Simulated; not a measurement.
## TiPd, mode at q = (0, -0.5, -0.5) of 84.8i cm⁻¹, pattern of space group no. 10: energy from the parent against largest atomic shift, fitted and tested on a withheld row

System: TiPd, mode at q = (0, -0.5, -0.5) of 84.8i cm⁻¹, pattern of space group no. 10, 2 Ti and 2 Pd in the cell. Cell as run: a = 3.132, b = 4.429, c = 4.429 Å, angles 90.0, 90.0, 90.0°, 4 atoms. From the study “What TiPd (Pm-3m) distorts into”.

Method: DFT PBEsol, scalar-relativistic, plane waves, PAW; PAW set soft_1. Settings shared by all rows: cutoff 420 eV, Methfessel-Paxton occupations, smearing width 0.2 eV. Each path keeps the symmetry of its pattern, so a lower phase may lie along a pattern not tried. A phonon run warned that its eigensolver left some bands unconverged in a pass.

The table, with one value held back:

```csv
largest atomic shift (Å),energy from the parent (meV/atom)
0,0.00
0.04,-1.24
0.08,-4.44
0.14,-9.62
0.22,?
0.32,53.08
```

**Question.** What energy from the parent should the row at largest atomic shift = 0.22 Å hold? Fit a suitable law to the other rows.

**Law.** Measured from the parent, where it is zero, the energy is expanded in even powers of the amplitude, as for a mode whose two signs are alike. In symbols, E = c2 u² + c4 u⁴ + c6 u⁶, with energy from the parent in meV/atom.

**Fit.** Least squares on 4 rows gives c2 = -796.888, c4 = 16272.7 and c6 = -33481.8.

```
largest atomic shift (Å)  computed     fit  computed − fit
                    0.04     -1.24  -1.233          -0.007
                    0.08     -4.44  -4.442           0.002
                    0.14     -9.62  -9.620           0.000
                    0.32     53.08  53.079           0.001
```

The quadratic term is negative, so the parent is unstable along this mode; the fit's minimum lies at u = 0.163 Å, 10.3 meV/atom down.

**Prediction.** At largest atomic shift = 0.22 Å the law predicts -4.246 meV/atom. The computed value is -5.08 meV/atom, 0.834 below the prediction. The row lies between fitted rows, so this is an interpolation.

So the prediction fails: the law follows the fitted rows but not this one.

Measured cost of this study's runs, whether or not they are used above (PBEsol, TiPd, cutoff 420 eV), all on 4 threads of Arm Neoverse V1, shared host:

| run | atoms | k-mesh | q-mesh | runs | wall time |
| --- | --- | --- | --- | --- | --- |
| SCF | 2 | 6×6×6 to 16×16×16 | – | 3 | 0.55 to 2.4 s each |
| cell relaxation | 2 | 14×14×14 to 16×16×16 | – | 2 | 6.2 to 7.5 s each |
| DFPT phonons | 2 | 16×16×16 | various | 4 | 23 s to 11 min each |
| SCF | 8 | 10×10×10 | – | 6 | 21 to 25 s each |
| cell relaxation | 8 | 9×9×9 to 10×10×10 | – | 2 | 77 s to 2.4 min each |
| DFPT phonons | 8 | 9×9×9 | – | 1 | 25 min |
| SCF | 4 | 14×10×10 | – | 18 | 7.2 to 22 s each |
| cell relaxation | 4 | 14×10×10 to 10×10×16 | – | 4 | 29 s to 1.9 min each |
| DFPT phonons | 4 | 10×16×10 to 10×10×16 | – | 2 | 2.4 to 3.8 min each |

[Logs are printed without paths, hosts, clocks, repeated set-up lines and the standing remarks that a program may print on its own settings, such as how far it seeks lower states.]

[Hosts, paths, dates, database ids (printed as entryN), source tags and the programs' standing remarks are cut or masked in the printed files.]
